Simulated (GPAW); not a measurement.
# Angle-resolved view of the (100) face of fcc Ag (6-atom slab)

Wanted: the bands by layer, the work function or ionisation potential, and valence spectra of the (100) face of fcc Ag (6-atom slab). Spin–orbit coupling is left out of the bands unless a step names it.

What experiments report for this system:
- Work function, bare Ag(001) substrate: 4.36 eV (photoemission secondary electron cut-off; sputtered and annealed single crystal in UHV). “Tunable Energy Level Alignment in the Multilayers of Carboxylic Acids on Silver”, 2022, arxiv:2204.02141.
- Work function, clean Ag(100) surface: 4.38 eV (synchrotron photoelectron spectroscopy, secondary electron cut-off; sputtered and annealed single crystal in UHV). “Robust Dipolar Layers between Organic Semiconductors and Silver for Energy-Level Alignment”, 2023, arxiv:2312.08233.
- Work function, clean Ag(100) surface: 4.38 eV (secondary electron cutoff, synchrotron photoelectron spectroscopy; single crystal cleaned by Ar+ sputtering and annealing in UHV). “Robust Dipolar Layers between Organic Semiconductors and Silver for Energy-Level Alignment”, 2024, pmc:11009919.

Program: GPAW 26.7.0. Level of theory: DFT, PBEsol, PAW datasets of GPAW, plane waves, scalar-relativistic. Results are calculated unless marked as measured.

## 1. The starting structure

Symmetry: Fm-3m, No. 225, cubic system. The conventional cell has a = 4.085 Å, b = 4.085 Å, c = 4.085 Å, α = 90.00°, β = 90.00°, γ = 90.00°. Ag has 12 Ag at 2.89 Å nearest.

Coordinates:

```cif
data_structure
_symmetry_space_group_name_H-M 'Fm-3m'
_symmetry_Int_Tables_number 225
_cell_length_a 4.0855
_cell_length_b 4.0855
_cell_length_c 4.0855
_cell_angle_alpha 90.000
_cell_angle_beta 90.000
_cell_angle_gamma 90.000
_cell_volume 68.19
loop_
_atom_site_label
_atom_site_type_symbol
_atom_site_symmetry_multiplicity
_atom_site_Wyckoff_symbol
_atom_site_fract_x
_atom_site_fract_y
_atom_site_fract_z
_atom_site_occupancy
Ag1 Ag 4 a 0.00000 0.00000 0.00000 1
```

## 2. The crystal that the slab is cut from

The crystal itself, as given and without relaxation, is the reference for what the surface changes.

The input, run.py:

```python
import json
import numpy as np
from ase import Atoms
from ase.parallel import paropen
from gpaw import GPAW, PW, FermiDirac, Mixer, MixerDif, setup_paths

setup_paths.insert(0, '.')
atoms = Atoms(['Ag'],
              cell=[[0.0, 2.04275, 2.04275], [2.04275, 0.0, 2.04275], [2.04275, 2.04275, 0.0]],
              scaled_positions=[[0.0, 0.0, 0.0]],
              pbc=(True, True, True))
params = dict(mode=PW(420),
              xc='PBEsol',
              kpts={'size': (10, 10, 10), 'gamma': True},
              occupations=FermiDirac(0.05),
              nbands=-4,
              maxiter=200,
              txt='gs.txt')
atoms.calc = calc = GPAW(**params)
atoms.get_potential_energy()
ef = calc.get_fermi_level()
nk, ns = len(calc.get_ibz_k_points()), calc.get_number_of_spins()
out = dict(free=atoms.get_potential_energy(force_consistent=True), ef=ef, nel=calc.get_number_of_electrons(), cell=atoms.cell[:], frac=atoms.get_scaled_positions(wrap=False),
           eig=[[calc.get_eigenvalues(k, s) for k in range(nk)] for s in range(ns)], forces=atoms.get_forces(apply_constraint=False))
with paropen('out.json', 'w') as f:
    json.dump(out, f, default=lambda a: a.tolist())
```

The run is started by

```sh
$ gpaw-setup -f PBEsol Ag > setup.log
$ OMP_NUM_THREADS=1 mpirun -n 8 gpaw python run.py > run.log
```

Output:

```text
__  _  _
 | _ |_)|_||  |
 |__||  | ||/\| - 26.7.0

units:  Angstrom and eV
cores:  8
OpenMP: True

Versions:

Paths:

Git-hashes:

OMP_NUM_THREADS: 1

Environment variables:
  GPAW_CPUPY:          False
  GPAW_DEBUG:          False
  GPAW_MPI_BACKEND:    cgpaw
  GPAW_MPI_OPTIONS:    None
  GPAW_NO_C_EXTENSION: False
  GPAW_NO_GPU_MPI:     False
  GPAW_TRACE:          False
  GPAW_USE_GPUS:       False

Input parameters:
  mode=PW(ecut=420.0),
  kpts=MonkhorstPack(size=(10, 10, 10), gamma=True),
  maxiter=200,
  nbands=-4,
  occupations=Occupations(name='fermi-dirac', width=0.05, fixmagmom=False),
  xc=XC(name='PBEsol')

Diagonalizing LCAO Hamiltonian
Converting LCAO to pw mode

       Ag

Atoms  # Å, Bohr magnetons
|   | symbol |        x |        y |        z |    initial magnetic moments |
|---|--------|----------|----------|----------|-----------------------------|
| 0 |     Ag | 0.000000 | 0.000000 | 0.000000 | ( 0.0000,  0.0000,  0.0000) |

Unit cell  # Å
| periodic |        x |        y |        z |  lengths |    angles |
|----------|----------|----------|----------|----------|-----------|
|      yes | 0.000000 | 2.042750 | 2.042750 | 2.888885 | 60.000000 |
|      yes | 2.042750 | 0.000000 | 2.042750 | 2.888885 | 60.000000 |
|      yes | 2.042750 | 2.042750 | 0.000000 | 2.888885 | 60.000000 |

Number of symmetries: 48
Symmetry operations  # r_c * U_cc + t_c -> r_c
|    | kind |            matrix            |
|----|------|------------------------------|
|  0 |  σ   |  1, 0, 0,  1, 0,-1,  1,-1, 0 |
|  1 |  C2  |  1, 0, 0,  1,-1, 0,  1, 0,-1 |
|  2 |  E   |  1, 0, 0,  0, 1, 0,  0, 0, 1 |
|  3 |  σ   |  1, 0, 0,  0, 0, 1,  0, 1, 0 |
|  4 |  C4  |  1, 0,-1,  1, 0, 0,  1,-1, 0 |
|  5 |  S6  |  1, 0,-1,  1,-1, 0,  1, 0, 0 |
|  6 |  σ   |  1, 0,-1,  0, 1,-1,  0, 0,-1 |
|  7 |  C3  |  1, 0,-1,  0, 0,-1,  0, 1,-1 |
|  8 |  S6  |  1,-1, 0,  1, 0, 0,  1, 0,-1 |
|  9 |  C4  |  1,-1, 0,  1, 0,-1,  1, 0, 0 |
| 10 |  C3  |  1,-1, 0,  0,-1, 1,  0,-1, 0 |
| 11 |  σ   |  1,-1, 0,  0,-1, 0,  0,-1, 1 |
| 12 |  σ   |  0, 1, 0,  1, 0, 0,  0, 0, 1 |
| 13 |  C4  |  0, 1, 0,  0, 1,-1, -1, 1, 0 |
| 14 |  C3  |  0, 1, 0,  0, 0, 1,  1, 0, 0 |
| 15 |  S6  |  0, 1, 0, -1, 1, 0,  0, 1,-1 |
| 16 |  C2  |  0, 1,-1,  1, 0,-1,  0, 0,-1 |
| 17 |  σ   |  0, 1,-1,  0, 1, 0, -1, 1, 0 |
| 18 |  S4  |  0, 1,-1,  0, 0,-1,  1, 0,-1 |
| 19 |  C4  |  0, 1,-1, -1, 1, 0,  0, 1, 0 |
| 20 |  C3  |  0, 0, 1,  1, 0, 0,  0, 1, 0 |
| 21 |  σ   |  0, 0, 1,  0, 1, 0,  1, 0, 0 |
| 22 |  S6  |  0, 0, 1,  0,-1, 1, -1, 0, 1 |
| 23 |  C4  |  0, 0, 1, -1, 0, 1,  0,-1, 1 |
| 24 |  S4  |  0, 0,-1,  1, 0,-1,  0, 1,-1 |
| 25 |  C3  |  0, 0,-1,  0, 1,-1,  1, 0,-1 |
| 26 |  C2  |  0, 0,-1,  0,-1, 0, -1, 0, 0 |
| 27 |  S6  |  0, 0,-1, -1, 0, 0,  0,-1, 0 |
| 28 |  S4  |  0,-1, 1,  1,-1, 0,  0,-1, 0 |
| 29 |  C4  |  0,-1, 1,  0, 0, 1, -1, 0, 1 |
| 30 |  C2  |  0,-1, 1,  0,-1, 0,  1,-1, 0 |
| 31 |  σ   |  0,-1, 1, -1, 0, 1,  0, 0, 1 |
| 32 |  C3  |  0,-1, 0,  1,-1, 0,  0,-1, 1 |
| 33 |  S6  |  0,-1, 0,  0, 0,-1, -1, 0, 0 |
| 34 |  S4  |  0,-1, 0,  0,-1, 1,  1,-1, 0 |
| 35 |  C2  |  0,-1, 0, -1, 0, 0,  0, 0,-1 |
| 36 |  C2  | -1, 1, 0,  0, 1, 0,  0, 1,-1 |
| 37 |  S6  | -1, 1, 0,  0, 1,-1,  0, 1, 0 |
| 38 |  S4  | -1, 1, 0, -1, 0, 1, -1, 0, 0 |
| 39 |  C3  | -1, 1, 0, -1, 0, 0, -1, 0, 1 |
| 40 |  S6  | -1, 0, 1,  0, 0, 1,  0,-1, 1 |
| 41 |  C2  | -1, 0, 1,  0,-1, 1,  0, 0, 1 |
| 42 |  C3  | -1, 0, 1, -1, 1, 0, -1, 0, 0 |
| 43 |  S4  | -1, 0, 1, -1, 0, 0, -1, 1, 0 |
| 44 |  C2  | -1, 0, 0,  0, 0,-1,  0,-1, 0 |
| 45 |  i   | -1, 0, 0,  0,-1, 0,  0, 0,-1 |
| 46 |  σ   | -1, 0, 0, -1, 1, 0, -1, 0, 1 |
| 47 |  C2  | -1, 0, 0, -1, 0, 1, -1, 1, 0 |

BZ-sampling:
  Number of BZ points: 1000
  Number of IBZ points: 47

  Monkhorst-Pack size: [10, 10, 10]
  Monkhorst-Pack shift: [0.05, 0.05, 0.05]

K-points  # in reciprocal-cell coordinates
|     |                                coordinates |     weight |
|-----|--------------------------------------------|------------|
|   0 | (  0.00000000,   0.00000000,   0.00000000) | 0.00100000 |
|   1 | (  0.10000000,   0.10000000,   0.00000000) | 0.00600000 |
|   2 | (  0.10000000,   0.10000000,   0.10000000) | 0.00800000 |
|   3 | (  0.20000000,   0.10000000,   0.10000000) | 0.01200000 |
|   4 | (  0.20000000,   0.20000000,   0.00000000) | 0.00600000 |
|   5 | (  0.20000000,   0.20000000,   0.10000000) | 0.02400000 |
|   6 | (  0.20000000,   0.20000000,   0.20000000) | 0.00800000 |
|   7 | (  0.30000000,   0.20000000,   0.10000000) | 0.02400000 |
|   8 | (  0.30000000,   0.20000000,   0.20000000) | 0.02400000 |
|   9 | (  0.30000000,   0.30000000,   0.00000000) | 0.00600000 |
| ... |                                            |            |
|  46 | (  0.50000000,   0.50000000,   0.50000000) | 0.00400000 |

Plane wave coefficients: 343
Cutoff: 420.0 eV

Spin-components: 1 (collinear spins)
Bands:           12
Projectors:      6
Spin-degeneracy: 2
Datatype:        complex128

  Storage: CPU
  Wave functions: 2_986_944 bytes (373_368 per core)
  Projectors: 3_982_592 bytes (497_824 per core)

Parallelization:
  kpt:    8
  domain: 1
  band:   1

Density:
  Valence electrons: 17.0
  Components: 1
  Grid points: [14 14 14]
  Charge: 0.0  # |e|

Potential:
  Grid points: [14 14 14]

species:
  Ag:
    name:    Silver
    Z:       47.0
    valence: 17
    core:    30
    charge:  0.0  # [|e|]
    compensation charges:
      type: gauss
      rc: 0.40  # [Å]
      lmax: 2
    cutoffs:
      filter: 2.35  # [Å]
      core: 2.19  # [Å]
    projectors
    | kind |    occ | energy [eV] | rcut [Å] |
    |------|--------|-------------|----------|
    |   5s |  1.000 |      -4.417 |    1.286 |
    |   4p |  6.000 |     -58.524 |    1.328 |
    |   5p |  0.000 |      -0.670 |    1.328 |
    |   4d | 10.000 |      -7.455 |    1.180 |
    |    s |        |      22.795 |    1.286 |
    |    d |        |      19.756 |    1.180 |

    Using partial waves for Ag as LCAO basis

Reference energy: -144528.967577  # eV

eigensolver:
  PPCG
  Converge bands: occupied
  niter=2

density mixing:
  MSR1-Mixer
  Pratt-step length: 0.05
  Maximum mixing coefficient: 0.75
  Old densities: 10
  SVD Regularization: 0.005
  Good broyden scale: 1.0
  Trust region scale: 1.0
  Backstep threshold: 4.0
  History deletion threshold: 6.0
  Fourier metric: weight=20.0, sigma=0.015

occupation numbers:
  Fermi-Dirac:
    width: 0.0500  # eV

poisson solver:
  ecut: 3360.0  # eV

xc functional:
  name: PBEsol with 2 nearest neighbor stencil

Initialization done in: 1.219 s

convergence criteria:
- Maximum [total energy] change in last 3 cyles: 0.0005 eV / valence electron
- Maximum integral of absolute [dens]ity change: 0.0001 electrons / valence electron
- Maximum integral of absolute [eigenst]ate change: 4e-08 eV^2 / valence electron
maximum number of iterations: 200

SCF iterations
|iter     |     time |      energy | eigst |  dens |
|---------|----------|-------------|-------|-------|
|iter:   1|       0s |   -3.708340 | -0.48 |       |
|iter:   2|       0s |   -3.634405 | -3.01 | -1.28 |
|iter:   3|       0s |   -3.415600 | -2.29 | -1.34 |
|iter:   4|       0s |   -3.411933 | -4.15 | -2.12 |
|iter:   5|       0s |   -3.410744c| -4.30 | -2.39 |
|iter:   6|       0s |   -3.410747c| -6.62 | -3.97 |
|iter:   7|       0s |   -3.410747c| -7.26 | -4.24c|
|iter:   8|       0s |   -3.410747c| -8.40c| -5.22c|

Converged in 8 steps
SCF loop duration: 0.789 s (0.099 s/step)
Energy contributions relative to reference atoms: (reference = -144528.967577)

Energy contributions:
  Kinetic:          -3.273293
  Coulomb:           1.819921
  Zero:              0.216721
  External:          0.000000
  Xc:               -2.172729
  Entropy:          -0.002731
  Spinorbit:         0.000000
  ----------------------------
  Free energy:      -3.412113
  Extrapolated:     -3.410747

dipole moment: (-12.809692, -12.809692, -12.809692)  # |e|*Ang

Fermi level: 8.027
Eigenvalues  # (at kpt = [0.000, 0.000, 0.000])
| band index |      eig [eV] | occ [0-2] |
|------------|---------------|-----------|
|          0 |       -47.203 |     2.000 |
|          1 |       -47.203 |     2.000 |
|          2 |       -47.203 |     2.000 |
|          3 |         0.229 |     2.000 |
|          4 |         3.340 |     2.000 |
|          5 |         3.340 |     2.000 |
|          6 |         3.340 |     2.000 |
|          7 |         4.393 |     2.000 |
|          8 |         4.393 |     2.000 |
|          9 |        24.267 |     0.000 |
|         10 |        27.909 |     0.000 |
|         11 |        27.909 |     0.000 |

No gap
No difference between direct/indirect transitions

Forces  # eV/Ang
|       x |        y |       z |
|---------|----------|---------|
| 0.00000 | -0.00000 | 0.00000 |  # Ag   0

Force computation time: 0.005  # s
```

Wall time 4 s (8 MPI ranks of Arm Neoverse V1, shared host).

This step gave:

```yaml
free_energy: -3.412 eV
fermi_energy: 8.027 eV
```

(Continued in part 2 of 4.)

[Logs are printed without paths, hosts, clocks, repeated set-up lines and the standing remarks that a program may print on its own settings, such as how far it seeks lower states.]

[Hosts, paths, dates, database ids (printed as entryN), source tags and the programs' standing remarks are cut or masked in the printed files.]

[Maps of the electrostatic potential energy from the unnamed code leave out the sawtooth potential of an applied field or a dipole correction, so their vacuum need not be flat; work functions include it.]
